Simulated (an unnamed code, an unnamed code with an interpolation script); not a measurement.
# CaSnO3 (R-3): quasiparticle bands by Wannier interpolation

Wanted: quasiparticle gap and band widths of CaSnO3 (R-3) over the whole zone.

Calculated with the unnamed code; LDA, Wannier functions and G0W0, plane waves, PAW.

### Step 1. The starting structure

The structure is trigonal, space group R-3 (No. 148). The conventional cell has a = 5.487 Å, b = 5.487 Å, c = 15.287 Å, α = 90.00°, β = 90.00°, γ = 120.00°. Ca has 6 O at 2.28 to 2.44 Å nearest. Sn has 6 O at 2.06 to 2.12 Å nearest. O has 2 Sn at 2.06 to 2.12 Å and 2 Ca at 2.28 to 2.44 Å nearest. Farther neighbours and most contacts between anions are not listed.

Geometry: measured cell, ions relaxed with LDA. The runs that relaxed it are not among those shown.

### Step 2. LDA bands

Levels along a band path, at the cheap level, show where the edges lie and whether the meshes to come will hold them.

This step: DFT, LDA, plane waves, PAW; PAW set soft_1.

Contents of input.yaml:

```yaml
crystal:
  lattice:
    - [2.7435189152, 1.5839713842, 5.0955018022]
    - [-2.7435189152, 1.5839713842, 5.0955018022]
    - [0.0, -3.1679427685, 5.0955018022]
  atoms:
    - { symbol: Ca, position: [0.6381912093, 0.6381912093, 0.6381912093] }
    - { symbol: Ca, position: [0.3618087907, 0.3618087907, 0.3618087907] }
    - { symbol: Sn, position: [0.8458501568, 0.8458501568, 0.8458501568] }
    - { symbol: Sn, position: [0.1541498432, 0.1541498432, 0.1541498432] }
    - { symbol: O, position: [0.7911651827, 0.0356002882, 0.4445919587] }
    - { symbol: O, position: [0.0356002882, 0.4445919587, 0.7911651827] }
    - { symbol: O, position: [0.4445919587, 0.7911651827, 0.0356002882] }
    - { symbol: O, position: [0.2088348173, 0.9643997118, 0.5554080413] }
    - { symbol: O, position: [0.9643997118, 0.5554080413, 0.2088348173] }
    - { symbol: O, position: [0.5554080413, 0.2088348173, 0.9643997118] }
kpoints:
  mp_grid: { grid: [4, 4, 4] }
  band_path:
    path:
      - [[0.0, 0.0, 0.0], [-0.5, -0.5, -0.5], [-0.5, -0.23108797, -0.76891203]]
      - [[-0.23108797, 0.23108797, -0.5], [0.0, 0.0, -0.5], [0.0, 0.0, 0.0], [0.0, 0.36554398, -0.36554398]]
      - [[-0.36554398, 0.0, -0.63445602], [-0.5, 0.0, -0.5], [0.0, 0.0, 0.0]]
    npoints: 10
hamiltonian:
  xc: lda
  pseudopotentials: { kind: paw, paw: { folder: soft_1 }, xc_functional: pbe }
scf:
  occupations: { method: fermi_dirac, width: 0.02 }
  n_extra_bands: 70
output:
  eigenvalues: true
  fatbands: true
  write_density: true
  write_potential: true
  elf: true
  volumetric_format: npy
```

Run with:

```
$ dft run input.yaml --threads 3 --pin off --max-ram 92160MiB --backend cuda --events-out ev --progress --plain --runs-dir out --devices 1 --max-vram 13GiB
```

Numbers of over 12 decimals in the logs are rounded to 6 here.

What it wrote:

```text
scf.n_extra_bands = 70 over 42 filled bands (N_el = 84.0): the run solves 112 bands
GPUs: using 1 of 1 available (devices: 1).
Engine: dft, x86_64-unknown-linux-gnu
Pseudopotentials: kind: paw
Pseudopotential: Ca, paw, valence charge 10, recommended cutoff 420 eV (normal), soft_1/Ca.paw
Pseudopotential: Sn, paw, valence charge 14, recommended cutoff 420 eV (normal), soft_1/Sn.paw
Pseudopotential: O, paw, valence charge 6, recommended cutoff 420 eV (normal), soft_1/O.paw
Functional definition: SPW92
  exchange = slater_x
  correlation = pw_c
device memory: the entry about to start is reckoned to put 5.9 GiB on a device that reports 40.6 GiB free (of which the cap on the GPU budget leaves the run 13.0 GiB)
GPU FFT provider: cuFFT
GPU libraries: cuBLAS 13.8.2, cuFFT 12.4.0, cuSOLVER 12.3.4
Crystal: 10 atoms, lattice volume = 132.860 Å³
Basis set: ecut = 420 eV, 2579 PW (Γ)
Bands: 112, of which v1, the nominal top of the filled ones, is band 42 counted from 1 (41 counted from 0)
Symmetry: 6 space group operations
Space group: R-3 (ITA 148), of the structure as read, at distance tolerance 5.1e-5 Å
k-points: 14 of 64
Non-local potential: Ca, projectors of the file, l = 0: 3, l = 1: 2, l = 2: 2
Non-local potential: Sn, projectors of the file, l = 0: 2, l = 1: 2, l = 2: 2, l = 3: 1
Non-local potential: O, projectors of the file, l = 0: 2, l = 1: 2, l = 2: 1
PAW form: soft (Blöchl's): semilocal exchange-correlation on the pseudo side does not see the compensation charge
PAW frozen core: Ca, regenerated for the run's functional, and the local potential with it (the file was generated under x = pbe(κ = 0.804, μ = 0.219515), c = pbe(β = 0.066725))
PAW frozen core: Sn, regenerated for the run's functional, and the local potential with it (the file was generated under x = pbe(κ = 0.804, μ = 0.219515), c = pbe(β = 0.066725))
PAW frozen core: O, regenerated for the run's functional, and the local potential with it (the file was generated under x = pbe(κ = 0.804, μ = 0.219515), c = pbe(β = 0.066725))
PAW one-centre angular grid: Ca, 110 points (default); XC on 64 Gauss nodes
PAW one-centre angular grid: Sn, 590 points (default); XC on 64 Gauss nodes
PAW one-centre angular grid: O, 110 points (default); XC on 64 Gauss nodes
Initial density: superposition of atomic densities (chi_scale 0.1, normalization cell, long waves kept (reshape's long-wave potential 0.04 eV rms))
Initial wavefunctions: pseudopotential atomic-orbital guess
GPU buffer pool allocated for 91125 grid points (all kernels)
GPU transforms: local potential and band sums: pruned to the plane-wave sphere, on 45×45×45
Functional: x = slater, c = lda
SCF iter   1: F=—  HF=-18649.006080 eV  |F-HF|=—  |Δ(HF+E_count)|=         —  Δρ=7.24e-2  dr2=1.34e1  ethr=3.10e-3  ⟨swp⟩=6.1  Hψ=8126  notcnv=0  defer=537
preconditioner: auto → Resta (q_TF=auto, 2.528 Å⁻¹)  ε∞=1.9  [insulator: Δε(μ)=3.221 eV  Ē_g=29.953 eV  σ=0.020 eV  W_gap=1.00  n_scr=34 (ndim 8)  ℏωp=28.8 eV  f_vac=0.000  D(μ)=0.00/eV (n_scr^D=0)  ε∞_Penn≈1.9]
SCF iter   2: F=—  HF=-18644.841719 eV  |F-HF|=—  |Δ(HF+E_count)|=    4.16e0  Δρ=2.80e-2  dr2=1.25e0  ethr=3.10e-3  ⟨swp⟩=2.0  Hψ=2482  notcnv=0  defer=892
SCF iter   3: F=—  HF=-18644.518445 eV  |F-HF|=—  |Δ(HF+E_count)|=   3.23e-1  Δρ=1.06e-2  dr2=1.52e-1  ethr=1.49e-3  ⟨swp⟩=3.1  Hψ=1043  notcnv=0  defer=892
SCF iter   4: F=—  HF=-18644.491757 eV  |F-HF|=—  |Δ(HF+E_count)|=   2.67e-2  Δρ=1.21e-3  dr2=3.60e-3  ethr=1.81e-4  ⟨swp⟩=2.1  Hψ=1894  notcnv=0  defer=893
SCF iter   5: F=—  HF=-18644.491260 eV  |F-HF|=—  |Δ(HF+E_count)|=   4.97e-4  Δρ=3.65e-4  dr2=2.00e-4  ethr=4.29e-6  ⟨swp⟩=2.0  Hψ=1266  notcnv=0  defer=893
SCF iter   6: F=—  HF=-18644.491103 eV  |F-HF|=—  |Δ(HF+E_count)|=   1.57e-4  Δρ=7.92e-5  dr2=5.33e-6  ethr=2.38e-7  ⟨swp⟩=2.0  Hψ=1233  notcnv=0  defer=893
SCF iter   7: F=—  HF=-18644.491279 eV  |F-HF|=—  |Δ(HF+E_count)|=   1.75e-4  Δρ=1.12e-5  dr2=1.47e-7  ethr=6.34e-9  ⟨swp⟩=2.0  Hψ=1179  notcnv=0  defer=893
SCF iter   8: F=-18644.491279 eV  HF=-18644.491279 eV  |F-HF|=6.51e-10  |Δ(HF+E_count)|=   4.18e-8  Δρ=2.47e-6  dr2=8.61e-9  ethr=1.19e-10  ⟨swp⟩=12.5  Hψ=10829  notcnv=0
SCF 1 converged in 8 iterations: F = -18644.491279 eV  dr2 = 8.61e-9
[...]
device memory: the entry about to start is reckoned to put 4.3 GiB on a device that reports 39.6 GiB free (of which the cap on the GPU budget leaves the run 13.0 GiB)
NSCF: frozen V_eff on 73 k-points
SCF converged after 8 iterations
Free energy (F): -18644.491279 eV
Harris-Foulkes:  -18644.491279 eV  (|F-HF|=6.51e-10)
Internal energy: -18644.491279 eV  (E = F + TS)
E sigma→0 (E₀):  -18644.491279 eV
Fermi energy:    8.836238 eV
--- Per-component energies (eV) ---
  E_band       = -392.868146
  E_kinetic    = 1861.168952
  E_local      = -5495.311051  (includes V_loc(G=0)·N_el)
  E_nonlocal   = 813.002315
  E_hartree    = 2263.625275
  E_xc         = -926.696214
  E_vxc        = -1024.547465  (∫ρ·V_xc dr)
  E_paw        = -11014.966932  (= ΣΔE_a)
  E_vpaw       = -1074.435749  (= ΣTr[D̂ρ^β])
  E_aug_tail   = 0.005358  (compensation charges beyond the density's cutoff)
  E_ewald      = -6147.316623
  E_core_change = 1.997643  (= ΣΔE_core)
  E_smearing   = -0.000000  (= −TS)
  E_closure    = -0.000000  (closes the sum)
  Σ components = -18644.491279   (vs F -18644.491279, Δ=0.00e0)
--- Band table (eV; the first three rows and the last of 14) ---
  k-point 0: bands = [... 38 lower, 6.9363, 6.9363, 6.9760, 6.9760, 10.3574, 13.5355, 14.0236, 14.3402, ... 66 higher]
  k-point 1: bands = [... 38 lower, 6.8695, 6.9939, 7.0152, 7.1480, 11.3088, 13.3185, 13.7896, 14.0801, ... 66 higher]
  k-point 2: bands = [... 38 lower, 6.9702, 7.0024, 7.0159, 7.1436, 12.3785, 12.8986, 13.8727, 14.0196, ... 66 higher]
  k-point 13: bands = [... 38 lower, 6.9896, 6.9896, 7.1714, 7.1714, 11.7125, 13.3096, 13.8855, 14.5465, ... 66 higher]
```

Elapsed: 17 s, on 1 × NVIDIA H100 80GB HBM3 (shared by 6 runs) with 3 threads of AMD EPYC 7R13 (Zen 3), shared host; peak memory 1 GiB; 32 s of CPU time.

The column dr2 measures how far the density is from self-consistency, as an energy; F and HF (Harris–Foulkes) agree once it is small.

This step gave:

| Property | Result |
| --- | --- |
| filled bands | 42 |
| gap | 3.084 eV |
| valence top at | k = (-0.300, 0.000, -0.300) |
| conduction bottom at | Γ |
| least direct gap | 3.381 eV |

The gap is indirect, with the least direct gap 0.30 eV higher.

The electronic bands at the labelled points (eV, zero at the top of the highest nominally filled band):

| point | band 39 | band 40 | band 41 | band 42 | band 43 | band 44 | band 45 | band 46 |
| --- | --- | --- | --- | --- | --- | --- | --- | --- |
| Γ | -0.34 | -0.34 | -0.30 | -0.30 | 3.08 | 6.26 | 6.75 | 7.07 |
| halfway | -0.33 | -0.33 | -0.17 | -0.17 | 3.74 | 6.07 | 7.09 | 7.12 |
| T | -0.28 | -0.28 | -0.10 | -0.10 | 4.44 | 6.04 | 6.61 | 7.27 |
| halfway | -0.47 | -0.34 | -0.08 | -0.03 | 4.67 | 6.00 | 6.74 | 6.92 |
| H2 | -0.36 | -0.32 | -0.26 | -0.11 | 5.18 | 5.49 | 6.41 | 6.70 |
| jump to H0 | -0.36 | -0.32 | -0.26 | -0.11 | 5.18 | 5.49 | 6.41 | 6.70 |
| halfway | -0.39 | -0.32 | -0.17 | -0.04 | 5.14 | 5.56 | 6.40 | 6.71 |
| L | -0.30 | -0.27 | -0.26 | -0.13 | 5.10 | 5.62 | 6.60 | 6.75 |
| halfway | -0.40 | -0.28 | -0.26 | -0.13 | 4.03 | 6.04 | 6.52 | 6.81 |
| Γ | -0.34 | -0.34 | -0.30 | -0.30 | 3.08 | 6.26 | 6.75 | 7.07 |
| halfway | -0.38 | -0.30 | -0.14 | -0.07 | 4.32 | 6.00 | 6.34 | 6.82 |
| S0 | -0.36 | -0.26 | -0.22 | -0.14 | 5.25 | 5.40 | 6.28 | 6.71 |
| jump to S2 | -0.36 | -0.26 | -0.22 | -0.14 | 5.25 | 5.40 | 6.28 | 6.71 |
| halfway | -0.45 | -0.37 | -0.21 | -0.19 | 5.05 | 5.52 | 6.26 | 6.79 |
| F | -0.50 | -0.45 | -0.21 | -0.21 | 4.97 | 5.56 | 6.31 | 6.80 |
| halfway | -0.51 | -0.35 | -0.17 | -0.03 | 4.10 | 6.06 | 6.35 | 6.91 |
| Γ | -0.34 | -0.34 | -0.30 | -0.30 | 3.08 | 6.26 | 6.75 | 7.07 |

Electrostatic potential energy in the ac plane of the conventional cell at fractional y = 0.000, with atoms of Ca and Sn and O within 0.2 Å of it. With pseudopotentials it is smooth inside the atoms' cores, unlike the true potential.

Ten even steps from '_' (-36 eV) to '@' (14 eV), each cell a mean:
```
@@@@@@@@@@@@@@@@@@@@@@@@@@@@@@
%%%%@@##----**@@@@@@@@@@@@@@%%
====****::::**@@@@@@@@@@##++==
@@**==%%@@@@@@@@@@@@@@%%++==@@
++==**%%@@@@@@@@@@%%######====
##%%@@@@@@@@@@@@%%--....**%%##
%%%%@@@@@@@@@@@@@@##==++%%@@%%
--++##@@@@@@@@@@@@@@@@@@%%**--
____++%%@@@@@@@@@@@@@@@@##::__
::==##%%++::::**@@@@@@@@%%++::
%%%%@@@@++..::**@@@@@@@@@@@@%%
@@@@@@@@@@%%%%@@@@@@@@@@@@@@@@
@@@@@@@@@@@@@@@@####%%@@@@@@@@
##%%%%@@@@@@@@%%::__::##@@%%##
__::**%%@@@@@@@@**==++%%%%==..
____++%%@@@@@@@@@@@@@@@@##::__
++**%%@@@@@@@@@@@@@@@@@@%%##++
%%@@%%==::--%%@@@@@@@@@@@@@@%%
**####--..--##@@@@@@@@@@@@%%**
##==++%%%%@@@@@@@@@@@@@@**--**
@@++==%%@@@@@@@@@@%%##%%**--%%
==++##@@@@@@@@@@##::..--##**==
@@@@@@@@@@@@@@@@%%**==##@@@@@@
@@@@@@@@@@@@@@@@@@@@@@@@@@@@@@
```
Columns run along a (5.5 Å; values clipped at the 3rd and 97th percentile), rows up along c (15.3 Å), edges of the conventional cell, whose origin can differ from the input's. Atoms in or near the plane, at fractional coordinates: Ca at (0.00, 0.36), Ca at (0.00, 0.64), Sn at (0.00, 0.15), Sn at (0.00, 0.85), O at (0.31, 0.24), O at (0.39, 0.58), O at (0.69, 0.76), O at (0.61, 0.42).

ELF in the ac plane of the conventional cell at fractional y = 0.000, with atoms of Ca and Sn and O within 0.2 Å of it. It is the smooth field of the valence electrons, not physical close to the nuclei.

Ten even steps from '0' (0.00) to '9' (0.84), each cell a mean:
```
002466520000000
115899961000111
124888972001121
002356521111210
111100014777421
111100038978841
100000016999731
863000001353258
996147752000499
973598896200169
212797785100001
001356531110000
000000136776300
420000488689413
995000389996279
997100024541399
642476310000035
026989840000000
126878851000111
012466411111110
002110025776310
121100059989622
100000038998621
000000002453100
```
Columns run along a (5.5 Å), rows up along c (15.3 Å), edges of the conventional cell, whose origin can differ from the input's. Atoms in or near the plane, at fractional coordinates: Ca at (0.00, 0.36), Ca at (0.00, 0.64), Sn at (0.00, 0.15), Sn at (0.00, 0.85), O at (0.31, 0.24), O at (0.39, 0.58), O at (0.69, 0.76), O at (0.61, 0.42).

### Step 3. Wannier functions (O:2p Sn:5s Sn:5p) on 8×8×8

Localised functions give a small Hamiltonian that interpolates between mesh points at no cost.

This step: maximally localised Wannier functions, LDA, plane waves, PAW; PAW set soft_1.

input.yaml, the sections that differ from step 2:

```yaml
kpoints:
  mp_grid: { grid: [4, 4, 4] }
scf:
  occupations: { method: fixed }
  n_extra_bands: 70
output:
  wannier:
    kmesh: [8, 8, 8]
    projections:
      - { species: O, l: p, shell: 2 }
      - { species: Sn, l: s, shell: 5 }
      - { species: Sn, l: p, shell: 5 }
    minimise: true
    write_hr: true
    seedname: w
    conv_tol: 1.0e-06
    max_iter: 20000
    stability_check: false
    disentanglement:
      window: [0.55, 19.73]
      frozen_window: [0.55, 13.36]
      conv_tol: 1.0e-08
# crystal, hamiltonian: as in step 2
```

What it wrote:

```text
[...]
GPUs: using 1 of 1 available (devices: 1).
[...]
GPU FFT provider: cuFFT
GPU libraries: cuBLAS 13.8.2, cuFFT 12.4.0, cuSOLVER 12.3.4
Crystal: 10 atoms, lattice volume = 132.860 Å³
Basis set: ecut = 420 eV, 2579 PW (Γ)
Bands: 112, of which v1, the nominal top of the filled ones, is band 42 counted from 1 (41 counted from 0)
Symmetry: 6 space group operations
[...]
k-points: 14 of 64
[...]
GPU buffer pool allocated for 91125 grid points (all kernels)
[...]
SCF iter   1: F=—  HF=-18649.005470 eV  |F-HF|=—  |Δ(HF+E_count)|=         —  Δρ=7.27e-2  dr2=1.36e1  ethr=3.10e-3  ⟨swp⟩=5.3  Hψ=5859  notcnv=0  defer=937
[...]
SCF iter   8: F=-18644.491279 eV  HF=-18644.491279 eV  |F-HF|=3.65e-9  |Δ(HF+E_count)|=   2.70e-8  Δρ=5.23e-6  dr2=4.93e-8  ethr=1.19e-10  ⟨swp⟩=13.4  Hψ=12791  notcnv=0
SCF 1 converged in 8 iterations: F = -18644.491279 eV  dr2 = 4.93e-8
[...]
NSCF: frozen V_eff on 14 k-points
the band table was solved once the SCF had ended and its energy, with any forces and stress, was formed, with the checks that follow a solve (6032 applications of the Hamiltonian). They found nothing against the state; the energy, forces and stress were not computed again (output.eigenvalues in the input reference)
[...]
the Wannier pass solved 92 of the 512 points of its mesh, and has the states at the others by symmetry: states obtained by the crystal's operations at points that were solved too leave a residual of 3.54e-13 eV (read by the count's bands and the next), within 1.67e-5 eV
SCF converged after 8 iterations
Free energy (F): -18644.491279 eV
[...]
Internal energy: -18644.491279 eV  (E = F + TS)
E sigma→0 (E₀):  -18644.491279 eV
Fermi energy:    7.252064 eV
[...]
--- Band table (eV; the first three rows and the last of 14) ---
  k-point 0: bands = [... 38 lower, 6.9363, 6.9363, 6.9760, 6.9760, 10.3574, 13.5356, 14.0236, 14.3402, ... 66 higher]
  k-point 1: bands = [... 38 lower, 6.8695, 6.9939, 7.0152, 7.1480, 11.3088, 13.3186, 13.7895, 14.0801, ... 66 higher]
  k-point 2: bands = [... 38 lower, 6.9702, 7.0024, 7.0159, 7.1436, 12.3785, 12.8986, 13.8726, 14.0195, ... 66 higher]
  k-point 13: bands = [... 38 lower, 6.9896, 6.9896, 7.1714, 7.1714, 11.7125, 13.3096, 13.8855, 14.5464, ... 66 higher]
Wannier search: line search 1 of at most 20000: gauge-dependent spread (as the search counts it) 9.0406716 Å², largest recent change 6.5e-1 Å² against conv_tol 1.0e-6 Å², 0 stops escaped
[...]
```

Elapsed: 3.1 min, on 1 × NVIDIA H100 80GB HBM3 (shared by 6 runs) with 3 threads; peak memory 1.9 GiB.

This step gave:

| Quantity | Value |
| --- | --- |
| gauge-invariant spread | 43.75 Å² |
| diagonal spread | 0.06828 Å² |
| off-diagonal spread | 3.656 Å² |
| total spread | 47.47 Å² |
| least projectability | 0.3869 |
| localisation steps | 7040 |
| disentanglement steps | 377 |
| r.m.s. interpolation error | 4.44e-4 eV |
| r.m.s. error near the gap | 5.09e-4 eV |

Near the gap the model misses directly solved bands by 0.5 meV r.m.s. and by 9 meV at most in the window tested. This tests the starting bands, not the corrections carried with them.

Wannier functions, by row:

| function | x (Å) | y (Å) | z (Å) | spread (Å²) | nearest atom | distance (Å) |
| --- | --- | --- | --- | --- | --- | --- |
| 1 | 2.109 | -0.159 | 6.369 | 1.038 | O5 | 0.13 |
| 2 | 1.948 | -0.105 | 6.441 | 1.029 | O5 | 0.131 |
| 3 | 2.072 | -0.121 | 6.489 | 1.243 | O5 | 0.024 |
| 4 | -1.187 | -1.747 | 6.367 | 1.029 | O6 | 0.129 |
| 5 | -1.143 | -1.734 | 6.488 | 1.253 | O6 | 0.026 |
| 6 | -1.067 | -1.634 | 6.444 | 1.028 | O6 | 0.129 |
| 7 | -0.913 | 1.91 | 6.371 | 1.055 | O7 | 0.131 |
| 8 | -0.933 | 1.853 | 6.489 | 1.227 | O7 | 0.022 |
| 9 | -0.886 | 1.738 | 6.439 | 1.027 | O7 | 0.131 |
| 10 | -2.109 | 0.159 | 8.917 | 1.038 | O8 | 0.13 |
| 11 | -1.948 | 0.105 | 8.846 | 1.029 | O8 | 0.131 |
| 12 | -2.072 | 0.121 | 8.798 | 1.243 | O8 | 0.024 |
| 13 | 1.187 | 1.747 | 8.92 | 1.029 | O9 | 0.129 |
| 14 | 1.143 | 1.734 | 8.798 | 1.253 | O9 | 0.026 |
| 15 | 1.067 | 1.634 | 8.843 | 1.028 | O9 | 0.129 |
| 16 | 0.913 | -1.91 | 8.916 | 1.055 | O10 | 0.131 |
| 17 | 0.933 | -1.853 | 8.798 | 1.227 | O10 | 0.022 |
| 18 | 0.886 | -1.738 | 8.847 | 1.027 | O10 | 0.131 |
| 19 | -0.621 | 0.499 | 12.97 | 3.299 | Sn3 | 0.798 |
| 20 | 0.621 | -0.499 | 2.312 | 3.299 | Sn4 | 0.798 |
| 21 | 0 | 0 | 13.79 | 3.912 | Sn3 | 0.862 |
| 22 | 0.743 | 0.288 | 12.97 | 3.299 | Sn3 | 0.798 |
| 23 | -0.122 | -0.787 | 12.97 | 3.299 | Sn3 | 0.798 |
| 24 | 0 | 0 | 1.495 | 3.912 | Sn4 | 0.862 |
| 25 | -0.743 | -0.288 | 2.312 | 3.299 | Sn4 | 0.798 |
| 26 | 0.122 | 0.787 | 2.312 | 3.299 | Sn4 | 0.798 |

Frozen up to 6.08 eV; above it the model need not follow the bands. The electronic bands at the labelled points (eV, zero at the valence-band top):

| point | band 39 | band 40 | band 41 | band 42 | band 43 | band 44 | band 45 | band 46 |
| --- | --- | --- | --- | --- | --- | --- | --- | --- |
| Γ | -0.34 | -0.34 | -0.30 | -0.30 | 3.08 | 6.26 | 7.73 | 9.99 |
| halfway | -0.33 | -0.33 | -0.17 | -0.17 | 3.74 | 6.07 | 7.27 | 9.76 |
| T | -0.28 | -0.28 | -0.10 | -0.10 | 4.44 | 6.04 | 6.71 | 9.62 |
| halfway | -0.47 | -0.34 | -0.08 | -0.03 | 4.67 | 6.00 | 7.03 | 8.93 |
| H2 | -0.36 | -0.32 | -0.26 | -0.11 | 5.18 | 5.49 | 7.60 | 8.20 |
| jump to H0 | -0.36 | -0.32 | -0.26 | -0.11 | 5.18 | 5.49 | 7.60 | 8.20 |
| halfway | -0.39 | -0.32 | -0.17 | -0.04 | 5.14 | 5.56 | 7.67 | 8.20 |
| L | -0.30 | -0.27 | -0.26 | -0.13 | 5.10 | 5.62 | 7.78 | 8.14 |
| halfway | -0.40 | -0.28 | -0.26 | -0.13 | 4.03 | 6.04 | 8.18 | 8.74 |
| Γ | -0.34 | -0.34 | -0.30 | -0.30 | 3.08 | 6.26 | 7.73 | 9.99 |
| halfway | -0.38 | -0.30 | -0.14 | -0.07 | 4.32 | 6.00 | 8.36 | 8.46 |
| S0 | -0.36 | -0.26 | -0.22 | -0.14 | 5.25 | 5.40 | 7.69 | 8.06 |
| jump to S2 | -0.36 | -0.26 | -0.22 | -0.14 | 5.25 | 5.40 | 7.69 | 8.06 |
| halfway | -0.45 | -0.37 | -0.21 | -0.19 | 5.05 | 5.52 | 7.75 | 8.28 |
| F | -0.50 | -0.45 | -0.21 | -0.21 | 4.97 | 5.56 | 7.84 | 8.36 |
| halfway | -0.51 | -0.35 | -0.17 | -0.03 | 4.10 | 6.06 | 7.87 | 8.79 |
| Γ | -0.34 | -0.34 | -0.30 | -0.30 | 3.08 | 6.26 | 7.73 | 9.99 |

The same for Kohn-Sham, solved directly:

| point | band 39 | band 40 | band 41 | band 42 | band 43 | band 44 | band 45 | band 46 |
| --- | --- | --- | --- | --- | --- | --- | --- | --- |
| Γ | -0.34 | -0.34 | -0.30 | -0.30 | 3.08 | 6.26 | 6.75 | 7.07 |
| T | -0.28 | -0.28 | -0.10 | -0.10 | 4.44 | 6.04 | 6.61 | 7.27 |
| H2 | -0.36 | -0.32 | -0.26 | -0.11 | 5.18 | 5.49 | 6.41 | 6.70 |
| H0 | -0.36 | -0.32 | -0.26 | -0.11 | 5.18 | 5.49 | 6.41 | 6.70 |
| L | -0.30 | -0.27 | -0.26 | -0.13 | 5.10 | 5.62 | 6.60 | 6.75 |
| Γ | -0.34 | -0.34 | -0.30 | -0.30 | 3.08 | 6.26 | 6.75 | 7.07 |
| S0 | -0.36 | -0.26 | -0.22 | -0.14 | 5.25 | 5.40 | 6.28 | 6.71 |
| S2 | -0.36 | -0.26 | -0.22 | -0.14 | 5.25 | 5.40 | 6.28 | 6.71 |
| F | -0.50 | -0.45 | -0.21 | -0.21 | 4.97 | 5.56 | 6.31 | 6.80 |
| Γ | -0.34 | -0.34 | -0.30 | -0.30 | 3.08 | 6.26 | 6.75 | 7.07 |

[end of part 1 of 2]

[Paths, hosts, dates, memory and timing lines, banners, echoed tables and standing remarks are left out of the program output.]

[Logs are printed without paths, hosts, clocks, repeated set-up lines and the standing remarks that a program may print on its own settings, such as how far it seeks lower states.]

[Runs of the session that timed out or met a known fault of the program may be left out.]

[Hosts, paths, dates, database ids (printed as entryN), source tags and the programs' standing remarks are cut or masked in the printed files.]
